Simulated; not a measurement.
# ZrO2 (P2_1/c): the host for defect calculations

Aim: the runs on the perfect crystal ZrO2 (P2_1/c) that a defect calculation needs first.

Calculated with an electronic-structure code; plane-wave PAW DFT, r2SCAN; single point of the host's primitive cell on a dense mesh; PAW set soft_1, in the first sound run; inputs show where later runs differ.

### 1. Starting point

The structure is monoclinic, space group P2_1/c (No. 14). Conventional cell: a = 5.152 Å, b = 5.227 Å, c = 5.329 Å, α = 90.00°, β = 99.40°, γ = 90.00°. Nearest to Zr lie 7 O at 2.05 to 2.27 Å. O has 3 Zr at 2.05 to 2.16 Å nearest. Nearest to O lie 4 Zr at 2.15 to 2.27 Å. Farther neighbours and most contacts between anions are not listed.

### 2. Primitive cell on a dense mesh

A dense mesh gives the host's converged energy, against which the supercell's sampling is tested.

Contents of dense/input.yaml:

```yaml
crystal:
  lattice:
    - [5.1522435605, 0.0, 0.0017641706]
    - [0.0, 5.2270185254, 0.0]
    - [-0.8717706365, 0.0, 5.2574175262]
  atoms:
    - { symbol: Zr, position: [0.723856299, 0.95788826, 0.7902402237] }
    - { symbol: Zr, position: [0.723856299, 0.54211174, 0.2902402237] }
    - { symbol: Zr, position: [0.276143701, 0.45788826, 0.7097597763] }
    - { symbol: Zr, position: [0.276143701, 0.04211174, 0.2097597763] }
    - { symbol: O, position: [0.0692047903, 0.1663110767, 0.8440247896] }
    - { symbol: O, position: [0.0692047903, 0.3336889233, 0.3440247896] }
    - { symbol: O, position: [0.5503968413, 0.2573720371, 0.022093105] }
    - { symbol: O, position: [0.4496031587, 0.7573720371, 0.477906895] }
    - { symbol: O, position: [0.5503968413, 0.2426279629, 0.522093105] }
    - { symbol: O, position: [0.4496031587, 0.7426279629, 0.977906895] }
    - { symbol: O, position: [0.9307952097, 0.6663110767, 0.6559752104] }
    - { symbol: O, position: [0.9307952097, 0.8336889233, 0.1559752104] }
basis:
  ecutwfc: 500
  xc_grid: 2
hamiltonian:
  xc: r2scan
  pseudopotentials: { kind: paw, paw: { folder: soft_1 } }
kpoints:
  mp_grid: { grid: [6, 6, 5] }
scf:
  occupations: { method: fermi_dirac, width: 0.01 }
  max_iter: 80
```

Run with:

```sh
$ dft run input.yaml --threads 8 --pin off --max-ram 15073MiB --backend cpu --events-out ev --progress --plain --runs-dir out
```

Numbers of over 12 decimals in the logs are rounded to 6 here.

Output:

```text
Engine: dft, aarch64-unknown-linux-gnu
Pseudopotentials: kind: paw
Pseudopotential: Zr, paw, valence charge 12, recommended cutoff 500 eV (meta_gga), soft_1/Zr.paw
Pseudopotential: O, paw, valence charge 6, recommended cutoff 500 eV (meta_gga), soft_1/O.paw
Functional definition: r2SCAN
  parameter k0 = 0.174
  parameter k1 = 0.065
  parameter a1 = 4.9479
  exchange = r2scan_x(k0 = k0, k1 = k1, a1 = a1)
  correlation = r2scan_c
Crystal: 12 atoms, lattice volume = 141.595 Å³
Basis set: ecut = 500 eV, 3631 PW (Γ), exchange–correlation on 80×80×80 points (8 copies of the dense FFT grid, shifted against one another)
Bands: 60, of which v1, the nominal top of the filled ones, is band 48 counted from 1 (47 counted from 0)
Symmetry: 4 space group operations
Space group: P21/c (ITA 14), of the structure as read, at distance tolerance 5.2e-5 Å
k-points: 64 of 180
Non-local potential: Zr, projectors of the file, l = 0: 3, l = 1: 2, l = 2: 2, l = 3: 1
Non-local potential: O, projectors of the file, l = 0: 2, l = 1: 2, l = 2: 1
PAW form: soft (Blöchl's): semilocal exchange-correlation on the pseudo side does not see the compensation charge
PAW frozen core: Zr, regenerated for the run's functional (the file was generated under x = pbe(κ = 0.804, μ = 0.219515), c = pbe(β = 0.066725))
PAW frozen core: O, regenerated for the run's functional (the file was generated under x = pbe(κ = 0.804, μ = 0.219515), c = pbe(β = 0.066725))
PAW one-centre angular grid: Zr, 590 points (default); XC on 160 Gauss nodes
PAW one-centre angular grid: O, 302 points (default); XC on 160 Gauss nodes
Initial density: superposition of atomic densities (chi_scale 0.1, normalization cell, long waves kept (reshape's long-wave potential 0.02 eV rms))
Initial wavefunctions: pseudopotential atomic-orbital guess
Functional: x = r2scan, c = r2scan; τ floored in thin density (d = 2e-4 eV/Å³)
SCF iter   1: F=—  HF=-21352.506388 eV  |F-HF|=—  |Δ(HF+E_count)|=         —  Δρ=6.21e-2  dr2=5.52e0  dr2_τ=1.06e0  ethr=3.10e-3  ⟨swp⟩=6.0  Hψ=13009  notcnv=0  defer=35
preconditioner: auto → Resta (q_TF=auto, 2.557 Å⁻¹)  ε∞=3.7  [insulator: Δε(μ)=4.360 eV  Ē_g=17.839 eV  σ=0.010 eV  W_gap=1.00  n_scr=34 (ndim 8)  ℏωp=29.3 eV  f_vac=0.000  D(μ)=0.00/eV (n_scr^D=0)  ε∞_Penn≈3.7]
SCF iter   2: F=—  HF=-21352.699839 eV  |F-HF|=—  |Δ(HF+E_count)|=   1.93e-1  Δρ=3.59e-2  dr2=1.25e0  dr2_τ=1.77e-1  ethr=3.10e-3  ⟨swp⟩=2.0  Hψ=6833  notcnv=0  defer=373
SCF iter   3: F=—  HF=-21353.035159 eV  |F-HF|=—  |Δ(HF+E_count)|=   3.35e-1  Δρ=1.40e-2  dr2=3.32e-1  dr2_τ=2.59e-2  ethr=1.30e-3  ⟨swp⟩=2.4  Hψ=5123  notcnv=0  defer=181
automatic band count: iteration 3 solves 57 bands in place of 60: the levels show a gap, and the empty bands left out lie too high to hold charge; the band table lists the bands solved (type scf.n_extra_bands for more)
SCF iter   4: F=—  HF=-21353.029595 eV  |F-HF|=—  |Δ(HF+E_count)|=   5.56e-3  Δρ=3.10e-3  dr2=1.04e-2  dr2_τ=9.01e-4  ethr=3.46e-4  ⟨swp⟩=2.2  Hψ=6170  notcnv=0  defer=204
SCF iter   5: F=—  HF=-21353.033551 eV  |F-HF|=—  |Δ(HF+E_count)|=   3.96e-3  Δρ=1.47e-3  dr2=2.52e-3  dr2_τ=2.92e-4  ethr=1.08e-5  ⟨swp⟩=2.8  Hψ=5798  notcnv=0  defer=212
SCF iter   6: F=—  HF=-21353.033273 eV  |F-HF|=—  |Δ(HF+E_count)|=   2.78e-4  Δρ=4.51e-4  dr2=2.45e-4  dr2_τ=3.13e-5  ethr=2.63e-6  ⟨swp⟩=2.0  Hψ=5972  notcnv=0  defer=220
SCF iter   7: F=—  HF=-21353.033264 eV  |F-HF|=—  |Δ(HF+E_count)|=   8.95e-6  Δρ=7.03e-5  dr2=6.22e-6  dr2_τ=1.24e-6  ethr=2.55e-7  ⟨swp⟩=2.0  Hψ=5480  notcnv=0  defer=156
automatic band count: iteration 7 solves 56 bands in place of 57: the levels show a gap, and the empty bands left out lie too high to hold charge; the band table lists the bands solved (type scf.n_extra_bands for more)
SCF iter   8: F=—  HF=-21353.033268 eV  |F-HF|=—  |Δ(HF+E_count)|=   4.22e-6  Δρ=1.62e-5  dr2=3.88e-7  dr2_τ=2.44e-8  ethr=6.48e-9  ⟨swp⟩=2.9  Hψ=6836  notcnv=0  defer=156
SCF iter   9: F=-21353.033269 eV  HF=-21353.033269 eV  |F-HF|=1.14e-9  |Δ(HF+E_count)|=   1.39e-7  Δρ=2.39e-6  dr2=8.43e-9  dr2_τ=6.72e-10  ethr=1.47e-10  ⟨swp⟩=3.0  Hψ=8142  notcnv=0
SCF 1 converged in 9 iterations: F = -21353.033269 eV  dr2 = 8.43e-9
  greatest PAW one-centre occupation: 1.005 electrons in one spin orbital (limit 2), on the Zr atom at site 3 (counted from 0), in its partial waves of l = 0
SCF converged after 9 iterations
Free energy (F): -21353.033269 eV
Harris-Foulkes:  -21353.033269 eV  (|F-HF|=1.14e-9)
Internal energy: -21353.033269 eV  (E = F + TS)
E sigma→0 (E₀):  -21353.033269 eV
Fermi energy:    12.105013 eV
--- Per-component energies (eV) ---
  E_band       = -456.499114
  E_kinetic    = 2629.728867
  E_local      = -4988.001350  (includes V_loc(G=0)·N_el)
  E_nonlocal   = 699.523458
  E_hartree    = 1740.016567
  E_xc         = -1173.348364
  E_vxc        = -1639.311324  (∫ρ·V_xc dr)
  E_paw        = -13239.874152  (= ΣΔE_a)
  E_vpaw       = -738.627156  (= ΣTr[D̂ρ^β])
  E_aug_tail   = 0.002123  (compensation charges beyond the density's cutoff)
  E_vtau       = 100.155502  (kinetic-family band-sum trace: ∫τ·v_τ [+ j·A + Jᵃ·Aᵃ] dr)
  E_ewald      = -7020.165921
  E_core_change = -0.914496  (= ΣΔE_core)
  E_smearing   = -0.000000  (= −TS)
  E_closure    = 0.000000  (closes the sum)
  Σ components = -21353.033269   (vs F -21353.033269, Δ=0.00e0)
```

Run time: 10 s. Hardware: 8 threads of Arm Neoverse V1, shared host; peak memory 1.1 GiB.

### 3. Self-consistent run

This step: plane-wave PAW DFT, r2SCAN; single point of the defect-free supercell, a test of its k-points; PAW set soft_1.

System of this step: ZrO2 (P2_1/c). The cell holds 96 atoms: 32 Zr and 64 O. Its edges and angles: a = 10.304 Å, b = 10.454 Å, c = 10.658 Å, α = 90.0°, β = 99.4°, γ = 90.0°.

Contents of pristine.sampling/input.yaml:

```yaml
crystal:
  lattice:
    - [10.304487121, 0.0, 0.0035283412]
    - [0.0, 10.4540370508, 0.0]
    - [-1.743541273, 0.0, 10.5148350525]
  atoms:
    - { symbol: Zr, position: [0.3619281495, 0.47894413, 0.3951201118] }
    - { symbol: Zr, position: [0.3619281495, 0.27105587, 0.1451201118] }
    - { symbol: Zr, position: [0.1380718505, 0.22894413, 0.3548798882] }
    - { symbol: Zr, position: [0.1380718505, 0.02105587, 0.1048798882] }
    - { symbol: O, position: [0.0346023952, 0.0831555384, 0.4220123948] }
    - { symbol: O, position: [0.0346023952, 0.1668444616, 0.1720123948] }
    - { symbol: O, position: [0.2751984206, 0.1286860186, 0.0110465525] }
    - { symbol: O, position: [0.2248015794, 0.3786860186, 0.2389534475] }
    - { symbol: O, position: [0.2751984206, 0.1213139814, 0.2610465525] }
    - { symbol: O, position: [0.2248015794, 0.3713139814, 0.4889534475] }
    - { symbol: O, position: [0.4653976048, 0.3331555384, 0.3279876052] }
    - { symbol: O, position: [0.4653976048, 0.4168444616, 0.0779876052] }
    - { symbol: Zr, position: [0.3619281495, 0.47894413, 0.8951201118] }
    - { symbol: Zr, position: [0.3619281495, 0.27105587, 0.6451201119] }
    - { symbol: Zr, position: [0.1380718505, 0.22894413, 0.8548798881] }
    - { symbol: Zr, position: [0.1380718505, 0.02105587, 0.6048798882] }
    - { symbol: O, position: [0.0346023952, 0.0831555384, 0.9220123948] }
    - { symbol: O, position: [0.0346023952, 0.1668444616, 0.6720123948] }
    - { symbol: O, position: [0.2751984206, 0.1286860186, 0.5110465525] }
    - { symbol: O, position: [0.2248015794, 0.3786860186, 0.7389534475] }
    - { symbol: O, position: [0.2751984206, 0.1213139814, 0.7610465525] }
    - { symbol: O, position: [0.2248015794, 0.3713139814, 0.9889534475] }
    - { symbol: O, position: [0.4653976048, 0.3331555384, 0.8279876052] }
    - { symbol: O, position: [0.4653976048, 0.4168444616, 0.5779876052] }
    - { symbol: Zr, position: [0.3619281495, 0.97894413, 0.3951201118] }
    - { symbol: Zr, position: [0.3619281495, 0.77105587, 0.1451201118] }
    - { symbol: Zr, position: [0.1380718505, 0.72894413, 0.3548798882] }
    - { symbol: Zr, position: [0.1380718505, 0.52105587, 0.1048798882] }
    - { symbol: O, position: [0.0346023952, 0.5831555384, 0.4220123948] }
    - { symbol: O, position: [0.0346023952, 0.6668444616, 0.1720123948] }
[... 60 atom lines left out ...]
    - { symbol: O, position: [0.7751984206, 0.6286860186, 0.5110465525] }
    - { symbol: O, position: [0.7248015794, 0.8786860186, 0.7389534475] }
    - { symbol: O, position: [0.7751984206, 0.6213139814, 0.7610465525] }
    - { symbol: O, position: [0.7248015794, 0.8713139814, 0.9889534475] }
    - { symbol: O, position: [0.9653976048, 0.8331555384, 0.8279876052] }
    - { symbol: O, position: [0.9653976048, 0.9168444616, 0.5779876052] }
basis:
  ecutwfc: 500
  xc_grid: 2
hamiltonian:
  xc: r2scan
  pseudopotentials: { kind: paw, paw: { folder: soft_1 } }
kpoints:
  mp_grid: { grid: [1, 1, 1], shift: [0.25, 0.25, 0.25] }
scf:
  occupations: { method: fermi_dirac, width: 0.01 }
  max_iter: 80
```

Output:

```text
[...]
Crystal: 96 atoms, lattice volume = 1132.759 Å³
Basis set: ecut = 500 eV, 28759 PW (Γ), exchange–correlation on 160×160×160 points (8 copies of the dense FFT grid, shifted against one another)
Bands: 480, of which v1, the nominal top of the filled ones, is band 384 counted from 1 (383 counted from 0)
Symmetry: 16 space group operations
k-points: 1
[...]
SCF iter   1: F=—  HF=-170820.061810 eV  |F-HF|=—  |Δ(HF+E_count)|=         —  Δρ=6.21e-2  dr2=4.42e1  dr2_τ=8.52e0  ethr=3.10e-3  ⟨swp⟩=6.0  Hψ=1569  notcnv=0  defer=67
[...]
SCF iter   9: F=-170824.277697 eV  HF=-170824.277697 eV  |F-HF|=6.53e-8  |Δ(HF+E_count)|=   1.14e-6  Δρ=3.86e-6  dr2=1.52e-7  dr2_τ=1.37e-8  ethr=1.30e-10  ⟨swp⟩=3.0  Hψ=1023  notcnv=0
SCF 1 converged in 9 iterations: F = -170824.277697 eV  dr2 = 1.52e-7
[...]
SCF converged after 9 iterations
Free energy (F): -170824.277697 eV
[...]
Internal energy: -170824.277697 eV  (E = F + TS)
E sigma→0 (E₀):  -170824.277697 eV
Fermi energy:    12.112219 eV
[...]
```

Elapsed: 14 s, on 8 threads; peak memory 3.7 GiB.

Numbers from this step:

| Quantity | Value |
| --- | --- |
| energy over dense mesh | -1.20e-4 eV/atom |

[end of part 1 of 3]

[Logs are printed without paths, hosts, clocks, repeated set-up lines and the standing remarks that a program may print on its own settings, such as how far it seeks lower states.]

[Hosts, paths, dates, database ids (printed as entryN), source tags and the programs' standing remarks are cut or masked in the printed files.]

[Runs of the host that timed out are not shown.]

[For some hosts the program warned that the k-mesh of the response run may be too coarse for force constants and the static dielectric constant; such warnings are not always shown.]
